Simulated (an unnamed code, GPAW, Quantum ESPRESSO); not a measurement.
# The valence band of ZrO2 as photoemission sees it, part 8 of 8

What would valence photoemission of ZrO2 look like, and what sets its shape?

What experiments report for this system:
- Band energy, valence band maximum below the Fermi level, linear extrapolation of XPS valence band edge: 1.53 eV (XPS valence band; pure t-ZrO2 powder with surface defects; linear extrapolation of XPS edge; defective, non-stoichiometric surface; Fermi level position depends on defects and charge compensation). “Insights Into the Sunlight-Driven Water Oxidation by Ce and Er-Doped ZrO2”, 2018, pmc:6113700.

unnamed code, Quantum ESPRESSO 7.5 and GPAW 26.7.0; DFT, PBE, plane-wave PAW, default files, scalar-relativistic (the session's first sound run).

So far, gap on the path (eV): step 2 (self-consistent run, DOS and bands, PBE) 4.01; step 3 (with spin–orbit coupling, PBE spin-orbit) 4.01; step 4 (with PBEsol) 3.95; step 9 (Quantum ESPRESSO: bands) 4.02; step 10 (the same cell in GPAW, PBE, GPAW) 4.01.

**11. GPAW with atomic orbitals**

This step: DFT, PBE, PAW datasets of GPAW, numerical atomic orbitals (LCAO), scalar-relativistic (GPAW 26.7.0).

An atomic-orbital basis pays off in large cells; this run shows what it costs in accuracy.

File run.py:

```python
import json
import numpy as np
from ase import Atoms
from ase.parallel import paropen
from gpaw import GPAW, PW, FermiDirac, Mixer, MixerDif, setup_paths

atoms = Atoms(['Zr', 'Zr', 'O', 'O', 'O', 'O'],
              cell=[[3.5961, 0.0, 0.0], [0.0, 3.5961, 0.0], [0.0, 0.0, 5.177]],
              scaled_positions=[[0.5, 0.5, 0.5], [0.0, 0.0, 0.0], [0.5, 0.0, 0.797], [0.5, 0.0, 0.297], [0.0, 0.5, 0.703], [0.0, 0.5, 0.203]],
              pbc=(True, True, True))
params = dict(mode='lcao',
              xc='PBE',
              kpts={'size': (8, 8, 6), 'gamma': True},
              occupations=FermiDirac(0.02),
              nbands=-16,
              maxiter=200,
              txt='gs.txt',
              basis='dzp',
              h=0.2)
atoms.calc = calc = GPAW(**params)
atoms.get_potential_energy()
ef = calc.get_fermi_level()
nk, ns = len(calc.get_ibz_k_points()), calc.get_number_of_spins()
out = dict(free=atoms.get_potential_energy(force_consistent=True), ef=ef, nel=calc.get_number_of_electrons(), cell=atoms.cell[:], frac=atoms.get_scaled_positions(wrap=False),
           eig=[[calc.get_eigenvalues(k, s) for k in range(nk)] for s in range(ns)], forces=atoms.get_forces(apply_constraint=False))
dense = calc.fixed_density(kpts={'size': (10, 10, 8), 'gamma': True}, txt='dos.txt')
out['eig_dense'] = [[dense.get_eigenvalues(k, s) for k in range(len(dense.get_ibz_k_points()))] for s in range(ns)]
dos = dense.dos(shift_fermi_level=False)
e = ef + np.arange(-36, 12, 0.05)
out['e'], out['dos'] = e - ef, dos.raw_dos(e, width=0.1)
kpts = [[0.0, 0.0, 0.0], [0.0, 0.05, 0.0], [0.0, 0.1, 0.0], [0.0, 0.15, 0.0], ..., [0.5, 0.5, 0.5]]  # list cut here
bands = calc.fixed_density(kpts=kpts, symmetry='off', txt='bands.txt')
out['band_e'] = [[bands.get_eigenvalues(k, s) for k in range(len(kpts))] for s in range(ns)]
with paropen('out.json', 'w') as f:
    json.dump(out, f, default=lambda a: a.tolist())
```

The run is started by

```console
$ OMP_NUM_THREADS=1 mpirun -n 4 gpaw python run.py > run.log
```

Numbers of over 12 decimals in the logs are rounded to 6 here.

Output:

```text
__  _  _
 | _ |_)|_||  |
 |__||  | ||/\| - 26.7.0

units:  Angstrom and eV
cores:  4
OpenMP: True

Versions:

Paths:

Git-hashes:

OMP_NUM_THREADS: 1

Environment variables:
  GPAW_CPUPY:          False
  GPAW_DEBUG:          False
  GPAW_MPI_BACKEND:    cgpaw
  GPAW_MPI_OPTIONS:    None
  GPAW_NO_C_EXTENSION: False
  GPAW_NO_GPU_MPI:     False
  GPAW_TRACE:          False
  GPAW_USE_GPUS:       False

Input parameters:
  mode=LCAO(),
  basis={'default': 'dzp'},
  h=0.2,
  kpts=MonkhorstPack(size=(8, 8, 6), gamma=True),
  maxiter=200,
  nbands=-16,
  occupations=Occupations(name='fermi-dirac', width=0.02, fixmagmom=False),
  xc=XC(name='PBE')
   .--------.
  /|        |
 * |        |
 |O| O      |
 | |   Zr   |
 | |        |
 |O.-O------.
 |/        /
 Zr-------*

Atoms  # Å, Bohr magnetons
|   | symbol |        x |        y |        z |    initial magnetic moments |
|---|--------|----------|----------|----------|-----------------------------|
| 0 |     Zr | 1.798050 | 1.798050 | 2.588500 | ( 0.0000,  0.0000,  0.0000) |
| 1 |     Zr | 0.000000 | 0.000000 | 0.000000 | ( 0.0000,  0.0000,  0.0000) |
| 2 |      O | 1.798050 | 0.000000 | 4.126069 | ( 0.0000,  0.0000,  0.0000) |
| 3 |      O | 1.798050 | 0.000000 | 1.537569 | ( 0.0000,  0.0000,  0.0000) |
| 4 |      O | 0.000000 | 1.798050 | 3.639431 | ( 0.0000,  0.0000,  0.0000) |
| 5 |      O | 0.000000 | 1.798050 | 1.050931 | ( 0.0000,  0.0000,  0.0000) |

Unit cell  # Å
| periodic |        x |        y |        z |  lengths |    angles |
|----------|----------|----------|----------|----------|-----------|
|      yes | 3.596100 | 0.000000 | 0.000000 | 3.596100 | 90.000000 |
|      yes | 0.000000 | 3.596100 | 0.000000 | 3.596100 | 90.000000 |
|      yes | 0.000000 | 0.000000 | 5.177000 | 5.177000 | 90.000000 |

Number of symmetries: 8
Symmetry operations  # r_c * U_cc + t_c -> r_c
|   | kind |            matrix            |
|---|------|------------------------------|
| 0 |  E   |  1, 0, 0,  0, 1, 0,  0, 0, 1 |
| 1 |  σ   |  1, 0, 0,  0,-1, 0,  0, 0, 1 |
| 2 |  C2  |  0, 1, 0,  1, 0, 0,  0, 0,-1 |
| 3 |  S4  |  0, 1, 0, -1, 0, 0,  0, 0,-1 |
| 4 |  S4  |  0,-1, 0,  1, 0, 0,  0, 0,-1 |
| 5 |  C2  |  0,-1, 0, -1, 0, 0,  0, 0,-1 |
| 6 |  σ   | -1, 0, 0,  0, 1, 0,  0, 0, 1 |
| 7 |  C2  | -1, 0, 0,  0,-1, 0,  0, 0, 1 |

BZ-sampling:
  Number of BZ points: 384
  Number of IBZ points: 60

  Monkhorst-Pack size: [8, 8, 6]
  Monkhorst-Pack shift: [0.0625, 0.0625, 0.083333]

K-points  # in reciprocal-cell coordinates
|     |                                coordinates |     weight |
|-----|--------------------------------------------|------------|
|   0 | (  0.00000000,   0.00000000,   0.00000000) | 0.00260417 |
|   1 | (  0.00000000,   0.00000000,   0.16666667) | 0.00520833 |
|   2 | (  0.00000000,   0.00000000,   0.33333333) | 0.00520833 |
|   3 | (  0.00000000,   0.00000000,   0.50000000) | 0.00260417 |
|   4 | (  0.12500000,   0.00000000,   0.00000000) | 0.01041667 |
|   5 | (  0.12500000,   0.00000000,   0.16666667) | 0.02083333 |
|   6 | (  0.12500000,   0.00000000,   0.33333333) | 0.02083333 |
|   7 | (  0.12500000,   0.00000000,   0.50000000) | 0.01041667 |
|   8 | (  0.12500000,   0.12500000,   0.00000000) | 0.01041667 |
|   9 | (  0.12500000,   0.12500000,   0.16666667) | 0.02083333 |
| ... |                                            |            |
|  59 | (  0.50000000,   0.50000000,   0.50000000) | 0.00260417 |

basis functions: 110
Spin-components: 1 (collinear spins)
Bands:           40
Projectors:      32
Spin-degeneracy: 2
Datatype:        <class 'complex'>

  Storage: CPU
  Wave functions: 4_224_000 bytes (1_056_000 per core)

Parallelization:
  kpt:    4
  domain: 1
  band:   1

Density:
  Valence electrons: 48.0
  Components: 1
  Grid points: [16 16 24]
  Charge: 0.0  # |e|

Potential:
  Grid points: [16 16 24]

species:
  Zr:
    name:    Zirconium
    Z:       40.0
    valence: 12
    core:    28
    charge:  0.0  # [|e|]
    file:    Zr.PBE.gz
    compensation charges:
      type: gauss
      rc: 0.40  # [Å]
      lmax: 2
    cutoffs:
      filter: 2.39  # [Å]
      core: 1.59  # [Å]
    projectors
    | kind |    occ | energy [eV] | rcut [Å] |
    |------|--------|-------------|----------|
    |   4s |  2.000 |     -54.478 |    1.323 |
    |   5s |  2.000 |      -4.438 |    1.323 |
    |   4p |  6.000 |     -32.467 |    1.334 |
    |   5p |  0.000 |      -1.470 |    1.334 |
    |   4d |  2.000 |      -3.600 |    1.244 |
    |    d |        |      23.611 |    1.244 |

    LCAO basis set for Zr:
      Name: dzp
      File: Zr.dzp.basis.gz
      Number of radial functions: 11
      Number of spherical harmonics: 29
        l=0, rc=3.8594 Bohr: 4s-sz confined orbital
        l=0, rc=10.2031 Bohr: 5s-sz confined orbital
        l=1, rc=4.4531 Bohr: 4p-sz confined orbital
        l=1, rc=13.3594 Bohr: 5p-sz confined orbital
        l=2, rc=7.9062 Bohr: 4d-sz confined orbital
        l=0, rc=2.2969 Bohr: 4s-dz split-valence wave
        l=0, rc=6.2344 Bohr: 5s-dz split-valence wave
        l=1, rc=2.7344 Bohr: 4p-dz split-valence wave
        l=1, rc=8.3594 Bohr: 5p-dz split-valence wave
        l=2, rc=4.6250 Bohr: 4d-dz split-valence wave
        l=1, rc=10.2031 Bohr: p-type Gaussian polarization
      Number of RI-basis functions 0

  O:
    name:    Oxygen
    Z:       8.0
    valence: 6
    core:    2
    charge:  0.0  # [|e|]
    file:    O.PBE.gz
    compensation charges:
      type: gauss
      rc: 0.21  # [Å]
      lmax: 2
    cutoffs:
      filter: 1.17  # [Å]
      core: 0.83  # [Å]
    projectors
    | kind |    occ | energy [eV] | rcut [Å] |
    |------|--------|-------------|----------|
    |   2s |  2.000 |     -23.961 |    0.688 |
    |   2p |  4.000 |      -9.029 |    0.598 |
    |    s |        |       3.251 |    0.688 |
    |    p |        |      18.182 |    0.598 |
    |    d |        |       0.000 |    0.619 |

    LCAO basis set for O:
      Name: dzp
      File: O.dzp.basis.gz
      Number of radial functions: 5
      Number of spherical harmonics: 13
        l=0, rc=4.3438 Bohr: 2s-sz confined orbital
        l=1, rc=5.3906 Bohr: 2p-sz confined orbital
        l=0, rc=2.2969 Bohr: 2s-dz split-valence wave
        l=1, rc=2.8906 Bohr: 2p-dz split-valence wave
        l=2, rc=5.3906 Bohr: d-type Gaussian polarization
      Number of RI-basis functions 0

Reference energy: -203950.551675  # eV

eigensolver:
  <gpaw.new.lcao.eigensolver.LCAOEigensolver object at 0xc3955d64560>
density mixing:
  MSR1-Mixer
  Pratt-step length: 0.05
  Maximum mixing coefficient: 0.75
  Old densities: 10
[...]
| 3 |  S4  |  0, 1, 0, -1, 0, 0,  0, 0,-1 |
| 4 |  S4  |  0,-1, 0,  1, 0, 0,  0, 0,-1 |
| 5 |  C2  |  0,-1, 0, -1, 0, 0,  0, 0,-1 |
| 6 |  σ   | -1, 0, 0,  0, 1, 0,  0, 0, 1 |
| 7 |  C2  | -1, 0, 0,  0,-1, 0,  0, 0, 1 |

BZ-sampling:
  Number of BZ points: 384
  Number of IBZ points: 60

  Monkhorst-Pack size: [8, 8, 6]
  Monkhorst-Pack shift: [0.0625, 0.0625, 0.083333]

K-points  # in reciprocal-cell coordinates
|     |                                coordinates |     weight |
|-----|--------------------------------------------|------------|
|   0 | (  0.00000000,   0.00000000,   0.00000000) | 0.00260417 |
|   1 | (  0.00000000,   0.00000000,   0.16666667) | 0.00520833 |
|   2 | (  0.00000000,   0.00000000,   0.33333333) | 0.00520833 |
|   3 | (  0.00000000,   0.00000000,   0.50000000) | 0.00260417 |
|   4 | (  0.12500000,   0.00000000,   0.00000000) | 0.01041667 |
|   5 | (  0.12500000,   0.00000000,   0.16666667) | 0.02083333 |
|   6 | (  0.12500000,   0.00000000,   0.33333333) | 0.02083333 |
|   7 | (  0.12500000,   0.00000000,   0.50000000) | 0.01041667 |
|   8 | (  0.12500000,   0.12500000,   0.00000000) | 0.01041667 |
|   9 | (  0.12500000,   0.12500000,   0.16666667) | 0.02083333 |
| ... |                                            |            |
|  59 | (  0.50000000,   0.50000000,   0.50000000) | 0.00260417 |

basis functions: 110
Spin-components: 1 (collinear spins)
Bands:           40
Projectors:      32
Spin-degeneracy: 2
Datatype:        <class 'complex'>

  Storage: CPU
  Wave functions: 4_224_000 bytes (1_056_000 per core)

Parallelization:
  kpt:    4
  domain: 1
  band:   1

Density:
  Valence electrons: 48.0
  Components: 1
  Grid points: [16 16 24]
  Charge: 0.0  # |e|

Potential:
  Grid points: [16 16 24]

species:
  Zr:
    name:    Zirconium
    Z:       40.0
    valence: 12
    core:    28
    charge:  0.0  # [|e|]
    file:    Zr.PBE.gz
    compensation charges:
      type: gauss
      rc: 0.40  # [Å]
      lmax: 2
    cutoffs:
      filter: 2.39  # [Å]
      core: 1.59  # [Å]
    projectors
    | kind |    occ | energy [eV] | rcut [Å] |
    |------|--------|-------------|----------|
    |   4s |  2.000 |     -54.478 |    1.323 |
    |   5s |  2.000 |      -4.438 |    1.323 |
    |   4p |  6.000 |     -32.467 |    1.334 |
    |   5p |  0.000 |      -1.470 |    1.334 |
    |   4d |  2.000 |      -3.600 |    1.244 |
    |    d |        |      23.611 |    1.244 |

    LCAO basis set for Zr:
      Name: dzp
      File: Zr.dzp.basis.gz
      Number of radial functions: 11
      Number of spherical harmonics: 29
        l=0, rc=3.8594 Bohr: 4s-sz confined orbital
        l=0, rc=10.2031 Bohr: 5s-sz confined orbital
        l=1, rc=4.4531 Bohr: 4p-sz confined orbital
        l=1, rc=13.3594 Bohr: 5p-sz confined orbital
        l=2, rc=7.9062 Bohr: 4d-sz confined orbital
        l=0, rc=2.2969 Bohr: 4s-dz split-valence wave
        l=0, rc=6.2344 Bohr: 5s-dz split-valence wave
        l=1, rc=2.7344 Bohr: 4p-dz split-valence wave
        l=1, rc=8.3594 Bohr: 5p-dz split-valence wave
        l=2, rc=4.6250 Bohr: 4d-dz split-valence wave
        l=1, rc=10.2031 Bohr: p-type Gaussian polarization
      Number of RI-basis functions 0

  O:
    name:    Oxygen
    Z:       8.0
    valence: 6
    core:    2
    charge:  0.0  # [|e|]
    file:    O.PBE.gz
    compensation charges:
      type: gauss
      rc: 0.21  # [Å]
      lmax: 2
    cutoffs:
      filter: 1.17  # [Å]
      core: 0.83  # [Å]
    projectors
    | kind |    occ | energy [eV] | rcut [Å] |
    |------|--------|-------------|----------|
    |   2s |  2.000 |     -23.961 |    0.688 |
    |   2p |  4.000 |      -9.029 |    0.598 |
    |    s |        |       3.251 |    0.688 |
    |    p |        |      18.182 |    0.598 |
    |    d |        |       0.000 |    0.619 |

    LCAO basis set for O:
      Name: dzp
      File: O.dzp.basis.gz
      Number of radial functions: 5
      Number of spherical harmonics: 13
        l=0, rc=4.3438 Bohr: 2s-sz confined orbital
        l=1, rc=5.3906 Bohr: 2p-sz confined orbital
        l=0, rc=2.2969 Bohr: 2s-dz split-valence wave
        l=1, rc=2.8906 Bohr: 2p-dz split-valence wave
        l=2, rc=5.3906 Bohr: d-type Gaussian polarization
      Number of RI-basis functions 0

Reference energy: -203950.551675  # eV

eigensolver:
  <gpaw.new.lcao.eigensolver.LCAOEigensolver object at 0xc3955f46360>
density mixing:
  MSR1-Mixer
  Pratt-step length: 0.05
  Maximum mixing coefficient: 0.75
  Old densities: 10
  SVD Regularization: 0.005
  Good broyden scale: 1.0
  Trust region scale: 1.0
  Backstep threshold: 4.0
  History deletion threshold: 6.0
  Fourier metric: weight=20.0, sigma=0.015

occupation numbers:
  Fermi-Dirac:
    width: 0.0200  # eV

FastPoissonSolver using
    Stencil: 6*3+1=19 point O(h^6) finite-difference Laplacian
    FFT axes: [np.int64(0), np.int64(1), np.int64(2)]
    FST axes: []

xc functional:
  name: PBE with 2 nearest neighbor stencil
interpolation: tri-quintic # 5. degree polynomial

convergence criteria:
- Maximum [total energy] change in last 3 cyles: 0.0005 eV / valence electron
- Maximum integral of absolute [dens]ity change: 0.0001 electrons / valence electron
- Maximum integral of absolute [eigenst]ate change: 4e-08 eV^2 / valence electron
maximum number of iterations: 200

SCF iterations
|iter     |      energy | eigst |  dens |
|---------|-------------|-------|-------|
|iter:   1|  -57.259906 |      c|       |
|iter:   2|  -55.777132 |      c| -0.89 |
|iter:   3|  -52.133149 |      c| -0.95 |
|iter:   4|  -52.106616 |      c| -1.56 |
|iter:   5|  -52.119002 |      c| -1.81 |
|iter:   6|  -52.117300c|      c| -2.73 |
|iter:   7|  -52.117298c|      c| -3.53 |
|iter:   8|  -52.117298c|      c| -4.13c|

Converged in 8 steps
Energy contributions relative to reference atoms: (reference = -203950.551675)

Energy contributions:
  Kinetic:          61.702998
  Coulomb:         -66.669390
  Zero:              2.021601
  External:          0.000000
  Xc:              -49.172507
  Entropy:          -0.000000
  Spinorbit:         0.000000
  ----------------------------
  Free energy:     -52.117298
  Extrapolated:    -52.117298

dipole moment: (-33.326426, -33.326426, -18.902142)  # |e|*Ang

Fermi level: 8.669
Eigenvalues  # (at kpt = [0.000, 0.000, 0.000])
| band index |      eig [eV] | occ [0-2] |
|------------|---------------|-----------|
|          0 |       -40.150 |     2.000 |
|        ... |               |           |
|         16 |         4.958 |     2.000 |
|         17 |         4.958 |     2.000 |
|         18 |         6.149 |     2.000 |
|         19 |         6.149 |     2.000 |
|         20 |         6.926 |     2.000 |
|         21 |         7.362 |     2.000 |
|         22 |         7.392 |     2.000 |
|         23 |         7.392 |     2.000 |
|         24 |        11.331 |     0.000 |
|         25 |        11.905 |     0.000 |
|         26 |        12.486 |     0.000 |
|         27 |        12.588 |     0.000 |
|         28 |        13.978 |     0.000 |
|         29 |        14.403 |     0.000 |
|         30 |        15.366 |     0.000 |
|         31 |        15.366 |     0.000 |
|        ... |               |           |
|         39 |        23.033 |     0.000 |

Gap: 3.851 eV
Transition (v -> c):
  (s=0, k=59, n=23, [0.50, 0.50, 0.50]) -> (s=0, k=0, n=24, [0.00, 0.00, 0.00])
Direct/indirect transitions are different
Direct gap: 3.939 eV
Transition at: (s=0, k=0, n=23, [0.00, 0.00, 0.00])

Forces  # eV/Ang
|       x |       y |        z |
|---------|---------|----------|
| 0.00000 | 0.00000 |  0.00000 |  # Zr   0
| 0.00000 | 0.00000 |  0.00000 |  # Zr   1
| 0.00000 | 0.00000 | -0.00971 |  # O    2
| 0.00000 | 0.00000 | -0.00971 |  # O    3
| 0.00000 | 0.00000 |  0.00971 |  # O    4
| 0.00000 | 0.00000 |  0.00971 |  # O    5

```

This step gave:

```yaml
free_energy: -52.1173 eV
fermi_energy: 8.669 eV
gap_on_the_path: 3.851 eV
least_direct_gap_on_the_path: 3.939 eV
gap_from_the_dos_mesh: 3.851 eV
```

The electronic bands at the labelled points (eV, zero at the valence-band maximum; v1 is the highest filled band, c1 the lowest empty one):

```tsv
point	v4	v3	v2	v1	c1	c2	c3	c4
Γ	-0.55	-0.12	-0.09	-0.09	3.85	4.42	5.01	5.11
halfway	-1.06	-0.73	-0.21	-0.03	4.61	4.68	4.69	5.19
X	-1.47	-1.47	-0.14	-0.14	4.31	4.31	5.26	5.26
halfway	-0.70	-0.70	-0.34	-0.34	4.76	4.76	5.06	5.06
M	-0.88	-0.88	-0.28	-0.28	4.99	4.99	5.21	5.21
halfway	-1.02	-0.21	-0.18	-0.02	4.66	4.98	5.03	5.05
Γ	-0.55	-0.12	-0.09	-0.09	3.85	4.42	5.01	5.11
halfway	-0.85	-0.85	-0.04	-0.04	4.01	4.65	4.90	5.08
Z	-0.51	-0.51	0.00	0.00	4.42	4.42	5.04	5.04
halfway	-1.28	-0.86	-0.74	-0.43	4.39	4.69	4.87	5.07
R	-1.29	-1.29	-0.91	-0.91	4.41	4.41	4.67	4.67
halfway	-1.01	-1.01	-0.76	-0.76	4.77	4.77	5.06	5.06
A	-1.43	-1.43	0.00	0.00	5.02	5.02	5.50	5.50
halfway	-1.35	-1.35	-0.46	-0.46	4.60	4.60	5.22	5.22
Z	-0.51	-0.51	0.00	0.00	4.42	4.42	5.04	5.04
jump to X	-1.47	-1.47	-0.14	-0.14	4.31	4.31	5.26	5.26
halfway	-1.66	-1.66	-0.49	-0.49	4.37	4.37	4.97	4.97
R	-1.29	-1.29	-0.91	-0.91	4.41	4.41	4.67	4.67
jump to M	-0.88	-0.88	-0.28	-0.28	4.99	4.99	5.21	5.21
halfway	-1.19	-1.19	-0.10	-0.10	5.00	5.00	5.35	5.35
A	-1.43	-1.43	0.00	0.00	5.02	5.02	5.50	5.50
```

The DOS has structure finer than the step of the table below, so its rows give means over 0.5 eV, whole bins alone (the curve runs from -18.9 to 7.94 eV). Peaks (eV: height): -15.86: 12.0, -4.16: 7.88, -3.46: 6.60, -0.96: 7.85, -0.26: 6.55, 5.04: 10.9, 6.44: 5.26.

Table of DOS by E, zero at the valence-band maximum; means over each step:

```tsv
E (eV)	DOS (states/eV/cell)
-18.5	0
-18.0	0.00480
-17.5	0.319
-17.0	1.19
-16.5	4.28
-16.0	8.29
-15.5	1.92
-15.0	9.0e-5
-14.5	0
-14.0	0
-13.5	0
-13.0	0
-12.5	0
-12.0	0
-11.5	0
-11.0	0
-10.5	0
-10.0	0
-9.5	0
-9.0	0
-8.5	0
-8.0	0
-7.5	0
-7.0	0
-6.5	0
-6.0	0
-5.5	0.0384
-5.0	0.866
-4.5	3.74
-4.0	6.04
-3.5	5.27
-3.0	4.47
-2.5	3.49
-2.0	3.75
-1.5	5.30
-1.0	6.34
-0.5	6.07
0.0	2.62
0.5	9.0e-5
1.0	0
1.5	0
2.0	0
2.5	0
3.0	0
3.5	0.00115
4.0	0.247
4.5	5.54
5.0	9.33
5.5	0.882
6.0	0.230
6.5	4.17
7.0	3.65
7.5	3.22
```

**12. One cell, several programs**

Same cell, functional and SCF mesh; potentials, basis and cutoffs are each program's own. Levels count from each run's own zero. The LCAO run uses a double-zeta polarised basis, which isn't converged: its levels can miss those of plane waves by tenths of an eV or more, filled ones included.

```tsv
quantity	unnamed code	QE	GPAW	GPAW LCAO
gap on the path (eV)	4.01	4.02	4.01	3.85
```

**13. Outcome**

```json
{
  "least gap on the mesh and the path": "4.01 eV",
  "strongest listed peak within 13 eV of the zero, at 1486.7 eV": "4.1 eV binding, mostly Zr 4d",
  "strongest listed peak within 13 eV of the zero, at 21.2 eV": "0.9 eV binding, mostly O 2p",
  "Zr 4d centre of the filled part": "-5.58 eV (2.2 states an atom)",
  "PBE (12 s on 4 threads)": "gap 4.01 eV, highest Al Kα peak within 13 eV at 4.1 eV (Zr 4d)",
  "spin–orbit (64 s on 4 threads)": "gap 4.01 eV, highest Al Kα peak within 13 eV at 4.1 eV (Zr 4d)",
  "PBEsol (5.4 s on 4 threads)": "gap 3.95 eV, highest Al Kα peak within 13 eV at 4.1 eV (Zr 4d)",
  "coarse-dos (2.3 s on 4 threads)": "gap 4.02 eV on a coarse mesh, an upper bound, highest Al Kα peak within 13 eV at 4.1 eV (Zr 4d)",
  "qe": "gap 4.02 eV, highest Al Kα peak within 13 eV at 4.0 eV (Zr 4d)"
}
```

ZrO2 is an insulator or semiconductor at the base level (gap 4.01 eV), and its valence spectrum changes with photon energy as the shells' cross sections do. At 21.2 eV the valence spectrum has its highest listed peaks within 10.8 eV at 0.9 eV (O 2p) and 4.0 eV (O 2p). At 1486.7 eV the valence spectrum has its highest listed peaks within 13 eV at 1.0 eV (Zr 4d) and 4.1 eV (Zr 4d), and the deeper Zr 4p line at 25.6 eV is higher still (without the spin–orbit splitting that a measurement shows). The shell named is the one with most of the intensity, cross sections included, not always the one with most states there. With spin-orbit coupling on, the gap on the path stays within 0.02 eV. With PBEsol, the gap on the path moves from 4.01 to 3.95 eV. With coarser mesh for the DOS, the gap stays within 0.02 eV. The plane-wave programs agree on the gap on the path to 0.01 eV. No difference from the measured values is worked out, since they weren't matched one to one with these outputs. At 21.2 eV the area is led by O 2p (76 %), at 5414.7 eV by Zr 4p (82 %), a shell that the model's window at 21.2 eV leaves out. These are Kohn–Sham levels; self-energy shifts and satellites are missing. Each run has its own recipe for the spectra (widths, photon energies, in some runs the light), so peak heights and places can differ between runs for that reason too. Semilocal Kohn–Sham gaps are too small as a rule.

[Logs are printed without paths, hosts, clocks, repeated set-up lines and the standing remarks that a program may print on its own settings, such as how far it seeks lower states.]

[Hosts, paths, dates, database ids (printed as entryN), source tags and the programs' standing remarks are cut or masked in the printed files.]

[Maps of the electrostatic potential energy from the unnamed code leave out the sawtooth potential of an applied field or a dipole correction, so their vacuum need not be flat; work functions include it.]

[Peak lists hold at most the 14 tallest peaks of each spectrum; further lines can be left out.]
